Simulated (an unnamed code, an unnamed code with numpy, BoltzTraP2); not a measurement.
## Ca2Si: deformation potentials from strained cells

Wanted: volume and shear deformation potentials of Ca2Si, with elastic constants from the same runs. The cell was relaxed beforehand at this level; its volume lies 6.9 % under that of the starting entry.

Method: DFT LDA, scalar-relativistic, plane waves, PAW, in the unnamed code.

This is a report of a sequence of runs, with most program output left out.

**1. The structure**

It takes space group Fm-3m (No. 225, cubic). Conventional cell: a = 7.003 Å, b = 7.003 Å, c = 7.003 Å, α = 90.00°, β = 90.00°, γ = 90.00°. Nearest to Ca lie 4 Si at 3.03 Å. Nearest to Si lie 8 Ca at 3.03 Å. Farther neighbours are not listed.

**2. Tighter thresholds**

The runs that follow take small differences, which need a base closer to rest than an ordinary relaxation gives.

Input file input.yaml:

```yaml
crystal:
  lattice:
    - [0.0, 3.5017259192, 3.5017259192]
    - [3.5017259192, 0.0, 3.5017259192]
    - [3.5017259192, 3.5017259192, 0.0]
  atoms:
    - { symbol: Ca, position: [0.75, 0.75, 0.75] }
    - { symbol: Ca, position: [0.25, 0.25, 0.25] }
    - { symbol: Si, position: [0.0, 0.0, 0.0] }
kpoints:
  mp_grid: { grid: [8, 8, 8] }
hamiltonian:
  xc: lda
scf:
  occupations: { method: fixed }
output:
  forces: true
  stress: true
  eigenvalues: true
relax:
  adjacent_minimum: "off"
  f_tol: 0.001
  max_steps: 60
  cell: { stress_tol: 0.01 }
```

On the command line:

```console
dft run input.yaml --threads 2 --pin off --max-ram 5120MiB --backend cpu --events-out ev --progress --plain --runs-dir out
```

Elapsed: 3.1 s, on 2 threads of Arm Neoverse V2, shared host; peak memory 0.34 GiB.

Little changed from the start: no atom moved by 0.005 Å and no cell edge by 0.1 %.

Numbers from this step:

```
free energy                         : -4155.3295 eV
pressure                            : 0.002095 GPa
energy per atom                     : -1385.1098 eV
volume per atom                     : 28.61 Å³
VBM k                               : 0, -0.5, -0.5
CBM k                               : 0, -0.5, -0.5
gap on the ground-state mesh        : 0.4009 eV
direct gap on the ground-state mesh : 0.4009 eV
```

**3. Effective masses**

Central differences along 13 directions give the curvature at each extremum. Two step lengths are used, which the caption names.

Input file input.yaml:

```yaml
crystal:
  lattice:
    - [0.0, 3.5012253179, 3.5012253179]
    - [3.5012253179, 0.0, 3.5012253179]
    - [3.5012253179, 3.5012253179, 0.0]
  atoms:
    - { symbol: Ca, position: [0.75, 0.75, 0.75] }
    - { symbol: Ca, position: [0.25, 0.25, 0.25] }
    - { symbol: Si, position: [0.0, 0.0, 0.0] }
kpoints:
  mp_grid: { grid: [8, 8, 8] }
hamiltonian:
  xc: lda
scf:
  occupations: { method: gaussian, width: 0.01 }
  n_extra_bands: 9
output:
  eigenvalues: true
  eigenstates:
    kpoints:
      - [0.0, -0.5, -0.5]
      - [0.0, -0.495542101, -0.495542101]
      - [0.004457899, -0.5, -0.495542101]
      - [0.004457899, -0.495542101, -0.5]
      - [0.00315221, -0.49684779, -0.493695579]
      - [-0.00315221, -0.49684779, -0.5]
      - [0.00315221, -0.493695579, -0.49684779]
      - [-0.00315221, -0.5, -0.49684779]
      [... 98 more points cut here ...]
checkpoint:
  read: start.run
  write: ck
  compress: false
  write_wavefunctions: false
  write_every: 100000
```

The job ended after 3.8 s (2 threads; peak memory 0.33 GiB; 7.4 s of CPU time).

Numbers from this step:

- gap: 0.4009 eV
- least direct gap at the extrema: 0.4009 eV

Principal masses from central differences at 0.008 and 0.03 1/Å; none where several bands meet, where no mass tensor could be fitted or where the gap at the point is too small for a parabola. Band extrema:

```
      band  point  k1    k2    k3  valleys in the zone  degeneracy  E - E_VBM (eV)  direct gap there (eV)  m1 (m_e)  m2 (m_e)  m3 (m_e)  DOS mass of one valley (m_e)  conductivity mass (m_e)  non-parabolicity (1/eV)
conduction      X   0  -0.5  -0.5                    3           1          0.4009                 0.4009     0.324     0.324     0.508                         0.376                    0.368                        -
   valence      X   0  -0.5  -0.5                    3           2               0                 0.4009         -         -         -                             -                        -                        -
```

The refined gap is 0.401 eV, within a few meV of the value on the ground-state mesh.

**4. Strained cell: uniform, +0.5 %**

Uniform scaling of the cell gives the volume potentials and the stiffness against it.

The cell differs from the one that the last finished run ended in (a 4.951 → 4.976 Å, b 4.951 → 4.976 Å, c 4.951 → 4.976 Å).

Input file input.yaml:

```yaml
crystal:
  lattice:
    - [0.0, 3.5187314445, 3.5187314445]
    - [3.5187314445, 0.0, 3.5187314445]
    - [3.5187314445, 3.5187314445, 0.0]
  atoms:
    - { symbol: Ca, position: [0.75, 0.75, 0.75] }
    - { symbol: Ca, position: [0.25, 0.25, 0.25] }
    - { symbol: Si, position: [0.0, 0.0, 0.0] }
kpoints:
  mp_grid: { grid: [8, 8, 8] }
hamiltonian:
  xc: lda
scf:
  occupations: { method: gaussian, width: 0.01 }
  n_extra_bands: 7
output:
  forces: true
  stress: true
  eigenvalues: true
  eigenstates:
    kpoints:
      - [0.0, 0.5, 0.5]
      - [0.5, 0.0, 0.5]
      - [0.5, 0.5, 0.0]
      - [0.0, 0.5, 0.5]
      - [0.5, 0.0, 0.5]
      - [0.5, 0.5, 0.0]
  write_potential: true
  volumetric_format: npy
```

Wall time 1.6 s (2 threads); peak memory 0.33 GiB; 3.1 s of CPU time.

From the run's Fermi level; bands 1 to 12 are filled. Levels at the listed points:

```
 k1   k2   k3  band 10 (eV)  band 11 (eV)  band 12 (eV)  band 13 (eV)  band 14 (eV)  band 15 (eV)
  0  0.5  0.5        -2.258       -0.2127       -0.2127        0.2125          1.38         2.304
0.5    0  0.5        -2.258       -0.2127       -0.2127        0.2125          1.38         2.304
0.5  0.5    0        -2.258       -0.2127       -0.2127        0.2125          1.38         2.304
  0  0.5  0.5        -2.258       -0.2127       -0.2127        0.2125          1.38         2.304
0.5    0  0.5        -2.258       -0.2127       -0.2127        0.2125          1.38         2.304
0.5  0.5    0        -2.258       -0.2127       -0.2127        0.2125          1.38         2.304
```

The pressure is -0.61 GPa.

The run ends at a pressure of -0.61 GPa.

**5. Strained cell: uniform, -0.5 %**

The opposite sign, so that central differences cancel the even orders.

The cell differs from the one that the last finished run ended in (a 4.976 → 4.927 Å, b 4.976 → 4.927 Å, c 4.976 → 4.927 Å).

Changes to input.yaml since step 4:

```diff
@@ -2,5 +2,5 @@
   lattice:
-    - [0.0, 3.5187314445, 3.5187314445]
-    - [3.5187314445, 0.0, 3.5187314445]
-    - [3.5187314445, 3.5187314445, 0.0]
+    - [0.0, 3.4837191913, 3.4837191913]
+    - [3.4837191913, 0.0, 3.4837191913]
+    - [3.4837191913, 3.4837191913, 0.0]
   atoms:
```

It took 1.6 s on 2 threads; peak memory 0.33 GiB.

From the run's Fermi level; bands 1 to 12 are filled. Levels at the listed points:

```
 k1   k2   k3  band 10 (eV)  band 11 (eV)  band 12 (eV)  band 13 (eV)  band 14 (eV)  band 15 (eV)
  0  0.5  0.5        -2.282        -0.188        -0.188        0.1879         1.415         2.329
0.5    0  0.5        -2.282        -0.188        -0.188        0.1879         1.415         2.329
0.5  0.5    0        -2.282        -0.188        -0.188        0.1879         1.415         2.329
  0  0.5  0.5        -2.282        -0.188        -0.188        0.1879         1.415         2.329
0.5    0  0.5        -2.282        -0.188        -0.188        0.1879         1.415         2.329
0.5  0.5    0        -2.282        -0.188        -0.188        0.1879         1.415         2.329
```

The pressure is 0.65 GPa.

The run ends at a pressure of 0.65 GPa.

**6. Strained cell: along z, +0.5 %**

A stretch along z lowers the symmetry: it can split degenerate edges and shift valleys on the z axis against those on x and y.

The cell differs from the one that the last finished run ended in (a 4.927 → 4.964 Å, b 4.927 → 4.964 Å, c 4.927 → 4.951 Å).

Changes to input.yaml since step 5:

```diff
@@ -2,5 +2,5 @@
   lattice:
-    - [0.0, 3.4837191913, 3.4837191913]
-    - [3.4837191913, 0.0, 3.4837191913]
-    - [3.4837191913, 3.4837191913, 0.0]
+    - [0.0, 3.5012253179, 3.5187314445]
+    - [3.5012253179, 0.0, 3.5187314445]
+    - [3.5012253179, 3.5012253179, 0.0]
   atoms:
```

Elapsed: 2.8 s, on 2 threads; peak memory 0.36 GiB.

From the run's Fermi level; bands 1 to 12 are filled. Levels at the listed points:

```
 k1   k2   k3  band 10 (eV)  band 11 (eV)  band 12 (eV)  band 13 (eV)  band 14 (eV)  band 15 (eV)
  0  0.5  0.5        -2.262        -0.218       -0.2105        0.2058         1.379         2.316
0.5    0  0.5        -2.262        -0.218       -0.2105        0.2058         1.379         2.316
0.5  0.5    0        -2.283       -0.1938       -0.1938        0.1936         1.409         2.297
  0  0.5  0.5        -2.262        -0.218       -0.2105        0.2058         1.379         2.316
0.5    0  0.5        -2.262        -0.218       -0.2105        0.2058         1.379         2.316
0.5  0.5    0        -2.283       -0.1938       -0.1938        0.1936         1.409         2.297
```

At this level the gap is 0.39 eV on the k-mesh of the self-consistent run, which can miss the band edges.

**7. Strained cell: along z, -0.5 %**

The cell differs from the one that the last finished run ended in (a 4.964 → 4.939 Å, b 4.964 → 4.939 Å, γ 59.8 → 60.2°).

Changes to input.yaml since step 6:

```diff
@@ -2,4 +2,4 @@
   lattice:
-    - [0.0, 3.5012253179, 3.5187314445]
-    - [3.5012253179, 0.0, 3.5187314445]
+    - [0.0, 3.5012253179, 3.4837191913]
+    - [3.5012253179, 0.0, 3.4837191913]
     - [3.5012253179, 3.5012253179, 0.0]
```

The job ended after 2.9 s (2 threads; peak memory 0.36 GiB).

From the run's Fermi level; bands 1 to 12 are filled. Levels at the listed points:

```
 k1   k2   k3  band 10 (eV)  band 11 (eV)  band 12 (eV)  band 13 (eV)  band 14 (eV)  band 15 (eV)
  0  0.5  0.5        -2.284       -0.1964        -0.189         0.189          1.41         2.311
0.5    0  0.5        -2.284       -0.1964        -0.189         0.189          1.41         2.311
0.5  0.5    0        -2.263       -0.2133       -0.2133        0.2015         1.381         2.331
  0  0.5  0.5        -2.284       -0.1964        -0.189         0.189          1.41         2.311
0.5    0  0.5        -2.284       -0.1964        -0.189         0.189          1.41         2.311
0.5  0.5    0        -2.263       -0.2133       -0.2133        0.2015         1.381         2.331
```

The run ends at a pressure of 0.21 GPa.

**8. Strained cell: shear along [111], +0.5 %**

A shear along [111] gives the trigonal potential and C44. The ions follow it, since the sublattices can shift against each other.

The cell differs from the one that the last finished run ended in (a 4.939 → 4.976 Å, b 4.939 → 4.976 Å, c 4.951 → 4.976 Å, α 59.9 → 59.3°, β 59.9 → 59.3°, γ 60.2 → 59.3°).

input.yaml, the sections that differ from step 7:

```yaml
crystal:
  lattice:
    - [0.0350122532, 3.5187314445, 3.5187314445]
    - [3.5187314445, 0.0350122532, 3.5187314445]
    - [3.5187314445, 3.5187314445, 0.0350122532]
  atoms:
    - { symbol: Ca, position: [0.75, 0.75, 0.75] }
    - { symbol: Ca, position: [0.25, 0.25, 0.25] }
    - { symbol: Si, position: [0.0, 0.0, 0.0] }
relax:
  adjacent_minimum: "off"
  f_tol: 0.002
  max_steps: 30
# kpoints, hamiltonian, scf, output: as in step 7
```

The job ended after 8.2 s (2 threads; peak memory 0.38 GiB; 16 s of CPU time).

From the run's Fermi level; bands 1 to 12 are filled. Levels at the listed points:

```
 k1   k2   k3  band 10 (eV)  band 11 (eV)  band 12 (eV)  band 13 (eV)  band 14 (eV)  band 15 (eV)
  0  0.5  0.5        -2.283       -0.2401       -0.1871        0.1871         1.384         2.304
0.5    0  0.5        -2.283       -0.2401       -0.1871        0.1871         1.384         2.304
0.5  0.5    0        -2.283       -0.2401       -0.1871        0.1871         1.384         2.304
  0  0.5  0.5        -2.283       -0.2401       -0.1871        0.1871         1.384         2.304
0.5    0  0.5        -2.283       -0.2401       -0.1871        0.1871         1.384         2.304
0.5  0.5    0        -2.283       -0.2401       -0.1871        0.1871         1.384         2.304
```

**9. Strained cell: shear along [111], -0.5 %**

The same strain reversed: the difference of the two runs gives the linear term.

The cell differs from the one that the last finished run ended in (a 4.976 → 4.927 Å, b 4.976 → 4.927 Å, c 4.976 → 4.927 Å, α 59.3 → 60.7°, β 59.3 → 60.7°, γ 59.3 → 60.7°).

Changes to input.yaml since step 8:

```diff
@@ -2,5 +2,5 @@
   lattice:
-    - [0.0350122532, 3.5187314445, 3.5187314445]
-    - [3.5187314445, 0.0350122532, 3.5187314445]
-    - [3.5187314445, 3.5187314445, 0.0350122532]
+    - [-0.0350122532, 3.4837191913, 3.4837191913]
+    - [3.4837191913, -0.0350122532, 3.4837191913]
+    - [3.4837191913, 3.4837191913, -0.0350122532]
   atoms:
```

The job ended after 7.9 s (2 threads; peak memory 0.38 GiB; 15 s of CPU time).

From the run's Fermi level; bands 1 to 12 are filled. Levels at the listed points:

```
 k1   k2   k3  band 10 (eV)  band 11 (eV)  band 12 (eV)  band 13 (eV)  band 14 (eV)  band 15 (eV)
  0  0.5  0.5        -2.283       -0.2414       -0.1866        0.1866         1.384         2.303
0.5    0  0.5        -2.283       -0.2414       -0.1866        0.1866         1.384         2.303
0.5  0.5    0        -2.283       -0.2414       -0.1866        0.1866         1.384         2.303
  0  0.5  0.5        -2.283       -0.2414       -0.1866        0.1866         1.384         2.303
0.5    0  0.5        -2.283       -0.2414       -0.1866        0.1866         1.384         2.303
0.5  0.5    0        -2.283       -0.2414       -0.1866        0.1866         1.384         2.303
```

**10. Deformation potentials**

Levels of different cells share no zero. Differences between bands need none; single edges are taken against the potential at the nuclei and a deep semicore band.

This step: DFT LDA, scalar-relativistic, plane waves, PAW (unnamed code with numpy post-processing).

Numbers from this step:

```yaml
bulk_modulus: 42 GPa
conduction_volume_potential: 3.92 eV, from the deepest semicore band
valence_volume_potential: 2.278 eV, from the deepest semicore band
c11: 88.6 GPa
c12: 18.6 GPa
c44: 21.8 GPa
u_of_the_x_valleys: -2.465 eV, Herring-Vogt Xi_u of that conduction valley
effective_acoustic_potentials: 4.27 eV, electrons, as the scattering model takes them: the volume part, with a shear part where a uniaxial potential or b and d were obtained; below cubic symmetry the r.m.s. over the strain directions that were run, each counted once
volume_deformation_potential_of_the_gap: 1.642 eV, dE_gap/dlnV
pressure_coefficient_of_the_gap: -39.1 meV/GPa
```

Central differences at +-0.005; hydro per unit volume strain; trig: xy = yz = xz; mean over a degenerate set; potential at the nuclei: smooth potential under a Gaussian of 0.2 Å, mean over atoms; neither reference gives absolute potentials. Deformation, by row:

```
strain        band  point  kx (Å⁻¹)  ky (Å⁻¹)  kz (Å⁻¹)  dE/d(strain), from the electrostatic potential at the nuclei (eV)  the same from the deepest semicore band (eV)  lowest branch less the mean (eV)  highest branch less the mean (eV)
 hydro  conduction      X    -0.897         0         0                                                              3.999                                          3.92                                 -                                  -
 hydro     valence      X    -0.897         0         0                                                              2.357                                         2.278                                 0                                  0
    zz  conduction      X    -0.897         0         0                                                              4.816                                         4.741                                 -                                  -
    zz  conduction      X         0         0    -0.897                                                              2.351                                         2.276                                 -                                  -
    zz     valence      X    -0.897         0         0                                                              0.981                                         0.906                            -0.744                              0.744
    zz     valence      X         0         0    -0.897                                                              5.093                                         5.018                                 0                                  0
  trig  conduction      X    -0.897         0         0                                                             -0.006                                        -0.004                                 -                                  -
  trig     valence      X    -0.897         0         0                                                             -0.007                                        -0.005                             -5.39                               5.39
```

One per cent more volume, by uniform scaling, moves the gap of 0.40 eV by +16 meV.

**11. Summary of results**

```
bulk modulus                            : 42 GPa
conduction volume potential             : 3.92 eV, from the deepest semicore band
valence volume potential                : 2.278 eV, from the deepest semicore band
C11                                     : 88.6 GPa
C12                                     : 18.6 GPa
C44                                     : 21.8 GPa
Ξu of the X valleys                     : -2.465 eV, Herring-Vogt Xi_u of that conduction valley
effective acoustic potentials           : 4.27 eV, electrons, as the scattering model takes them: the volume part, with a shear part where a uniaxial potential or b and d were obtained; below cubic symmetry the r.m.s. over the strain directions that were run, each counted once
volume deformation potential of the gap : 1.642 eV, dE_gap/dlnV
pressure coefficient of the gap         : -39.1 meV/GPa
```

**Reading.** The gap changes by 1.64 eV per unit of uniform volume strain, and by -39 meV per GPa of hydrostatic pressure. Uniform shrinking of the cell narrows the gap. A stretch along a cube axis splits the equivalent conduction valleys, which repopulates them and changes the conductivity mass. Differences between bands need no reference. Shifts of a single edge depend on the reference, and neither one used here is absolute.

[Launcher and loader lines and one remark on files are left out of these logs.]

[Logs are printed without paths, hosts, clocks, repeated set-up lines and the standing remarks that a program may print on its own settings, such as how far it seeks lower states.]

[Hosts, paths, dates, database ids (printed as entryN), source tags and the programs' standing remarks are cut or masked in the printed files.]
